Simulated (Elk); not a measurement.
# Cubic boron nitride: fall of the electronic dielectric constant under a scissors shift

Semilocal density functionals make the gap of an insulator too small. A common repair, the scissors correction, moves all empty bands up by one energy Δ. Anyone who takes a refractive index from such a calculation needs to know what the repair does to it. For cubic boron nitride, the zinc-blende phase, the effect can be estimated from two points of the unshifted spectrum, without repeating the sum over bands.

| quantity | symbol | value | unit | origin |
| --- | --- | --- | --- | --- |
| origin of the cell | cell | measured (diffraction) | – | structure |
| k-point mesh of the calculation | k | 16×16×16 | – | setting of the run |
| Lorentzian broadening of the spectrum | η | 0.1 | eV | setting of the run |
| least direct gap on the mesh | E_g^dir | 8.785 | eV | computed [1] |
| scissors shift | Δ | 1 | eV | chosen condition |
| static ε₁, unshifted, without local fields | ε(0) | 4.7036 | – | computed [2] |
| photon energy below the edge | E_b | 4.406 | eV | chosen condition |
| ε₁ there, unshifted | ε(E_b) | 5.2566 | – | computed [2] |

[1] Computed: Elk 11.2.3, DFT, PBEsol, all-electron APW+lo, Dirac cores, scalar-relativistic bands, ground state.

[2] Computed: Elk 11.2.3, DFT, PBEsol, all-electron APW+lo, Dirac cores, scalar-relativistic bands, independent-particle optical response without local fields.

The starting structure of one or more of the runs came from the Crystallography Open Database. The value Δ = 1 eV is a choice, not a computed self-energy.

## A student's solution (contains an error)

> I replace the spectrum by one oscillator at E₀ and find E₀ from the dispersion below the edge:
>
> q = (ε(0) − 1)/(ε(E_b) − 1) = (4.7036 − 1)/(5.2566 − 1) = 0.87008
>
> E₀ = E_b/√(1 − q) = 4.406 eV/√(1 − 0.87008) = 12.2 eV
>
> The shift multiplies 1/E₀ by
>
> f = E₀/(E₀ + Δ) = 12.2/(12.2 + 1.000) = 0.9242
>
> The orbitals do not change, so the momentum matrix elements p_cv do not change. In momentum form ε(0) − 1 is proportional to Σ|p_cv|²/E_cv³, so the factor enters cubed:
>
> ε_Δ(0) = 1 + (4.7036 − 1) × 0.9242³ = 3.924

## The velocity changes with the Hamiltonian

*Tutor's comments.* The oscillator energy and f are right. It is also true that p_cv keeps its value. The error is to go on using p/m as the velocity.

Light couples to the velocity v̂ = (i/ħ)[H, x]. For a local potential this is p/m, which gives p_cv = i m ω_cv x_cv with ħω_cv = E_cv = E_c − E_v. The scissors operator adds Δ times the projector on the empty states. That projector is non-local and does not commute with x. The shifted velocity element is therefore

⟨c|v̂_Δ|v⟩ = (i/ħ)(E_cv + Δ) x_cv = (p_cv/m)(E_cv + Δ)/E_cv

Fixed orbitals mean fixed position elements. The extra factor, squared, cancels two of the student's three powers of f.

The slip could have been noticed in the absorption. With p_cv held fixed in the velocity, each part of ε₂ would have its height multiplied by [E_cv/(E_cv + Δ)]², although a rigid shift should only move the spectrum along the energy axis.

## From a driven electron to the sum over transitions

Let a field F cos ωt along x act on an electron in valence state v, with perturbation eFx cos ωt. With E = ħω, first-order perturbation theory gives the amplitude of the empty state c at the same k:

a_c = −(eF x_cv/2) [e^{i(ω_cv+ω)t}/(E_cv + E) + e^{i(ω_cv−ω)t}/(E_cv − E)]

Here x_cv is the interband position element. The induced dipole is −2e Re[a_c x_vc e^{−iω_cv t}], which is

e²F|x_cv|² [1/(E_cv + E) + 1/(E_cv − E)] cos ωt = 2e²F|x_cv|² E_cv/(E_cv² − E²) cos ωt

Summing over bands and k, doubling for spin, dividing by the volume N_kV and multiplying by 4π/F gives, in Gaussian units,

ε(E) − 1 = (16πe²/N_kV) Σ |x_cv|² E_cv/(E_cv² − E²)

ε(0) − 1 = (16πe²/N_kV) Σ |x_cv|²/E_cv

This treats the electrons as independent and neglects local fields. The absorptive part is

ε₂(E) = (8π²e²/N_kV) Σ |x_cv|² δ(E − E_cv)

Under the shift only E_cv changes, to E_cv + Δ. Thus ε₂ moves up with its height kept, and each transition's share of ε(0) − 1 is multiplied by E_cv/(E_cv + Δ).

The one real approximation of the estimate enters now: all transitions are placed at a single energy E₀. With total strength A,

ε(E) − 1 = A E₀/(E₀² − E²) = (ε(0) − 1) E₀²/(E₀² − E²)

At E = E_b this gives q = 1 − E_b²/E₀², hence the student's law for E₀. Keeping A and replacing E₀ by E₀ + Δ gives

ε_Δ(0) − 1 = A/(E₀ + Δ) = (ε(0) − 1) f

ε_Δ(E) − 1 = (ε(0) − 1) f (E₀ + Δ)²/[(E₀ + Δ)² − E²]

## The shifted constant and its floor

With f to the first power,

ε_Δ(0) = 1 + (4.7036 − 1) × 0.9242 = 4.423

The fall is 4.7036 − 4.423 = 0.281, about 6 %. Since n = √ε in the transparent range, the refractive index falls by

−δn/n = 100 × (1 − √(4.423/4.7036)) % = 3.0 %

At the photon energy E_b, with E₀ + Δ = 13.20 eV,

ε_Δ(E_b) = 1 + (4.7036 − 1) × 0.9242 × 13.20²/(13.20² − 4.406²) = 4.852

A floor follows without any oscillator. No transition in the sum lies below the least direct gap, so each keeps at least the fraction E_g^dir/(E_g^dir + Δ) of its share:

ε_min = 1 + (4.7036 − 1) × 8.785/(8.785 + 1.000) = 4.325

The student's 3.924 lies below this floor, which no distribution of strength above the edge allows. The smaller, indirect gap of cubic BN plays no part here, because the sum holds only vertical transitions.

## One energy in place of a spectrum

| quantity | this estimate | held against | unit | estimate less reference |
| --- | --- | --- | --- | --- |
| without local fields, against the sum over states with shifted bands | 4.423 | 4.434 (a) | – | −0.011 (−0.2 %) |
| ε₁ at the chosen energy, against the shifted sum | 4.852 | 4.854 (a) | – | −0.0020 (−0.0 %) |

(a) Full calculation, as in [2].

The references are computed too: they are sums over the same kind of PBEsol bands, with the empty ones shifted. The comparison therefore tests the collapse to one oscillator, not the scissors correction itself.

The static estimate misses by only 0.2 % of ε, but most of ε was an input. The fairer measure is the fall: 0.281 against 4.7036 − 4.434, or about 0.27, so it is too large by about 4 %. Rounding E₀ accounts for only about 0.001 in ε.

The sign of the miss can be shown. Let u = 1/E_cv, averaged with each transition's share of ε(0) − 1 as its weight.

- The true factor is the average of 1/(1 + Δu). This function is convex, so its average is at least its value at the mean of u.
- The mean of u is at most its root mean square.
- The root mean square is at most 1/E₀, since the dispersion averages 1/(1 − E_b²u²), which is convex in u².

All three steps make f too small. Dispersion gives extra weight to low-lying transitions, which react most strongly to the shift. The 0.1 eV broadening is a minor matter, as E_b lies more than 4 eV below the direct edge.

At E_b the estimate falls short of the reference by much less than at zero energy. This closer agreement rests on a cancellation: between zero energy and E_b the shifted oscillator rises slightly more than the full sum, by about 0.43 against about 0.42, and the excess offsets most of the static deficit.

## Where the estimate holds

- **Shift and coupling.** Δ should be small beside E₀ and nearly the same for all bands that matter. If the corrections vary strongly between states or alter the orbitals, a quasiparticle calculation must replace the rigid shift. Electron–hole attraction, absent here, would raise ε again, and local fields also change it. For these reasons 4.423 is not a prediction of the measured constant.
- **Photon energy.** The dispersion formula holds well below the direct edge. Near it, the individual transitions and excitons take over. "Static" here means electronic: at and below the optical-phonon energies the polar lattice adds its own response.
- **Temperature.** The crystal must stay close to its fixed-lattice band structure. Strong heating brings thermal expansion and phonon-induced gap changes.
- **Doping.** Carriers must be few. Otherwise a free-carrier term dominates at low photon energy, and filled band edges block transitions.
- **Size.** The crystal must be many lattice spacings across. In particles of a few nanometres, confinement and surfaces change both energies and matrix elements.

Measured cost of this study's runs, whether or not they are used above (Elk, PBEsol, LAPW, BN, 2 atoms), all on 4 threads of Arm Neoverse V2, shared host:

| run | k-mesh | runs | wall time |
| --- | --- | --- | --- |
| SCF | 16×16×16 | 2 | 13 to 29 s each |
| independent-particle spectrum | 16×16×16 | 2 | 2 to 2.1 s each |
| SCF | 8×8×8 | 1 | 3.5 s |

Each time is that of one step. Some steps read the files of earlier runs, which need not all be listed here.
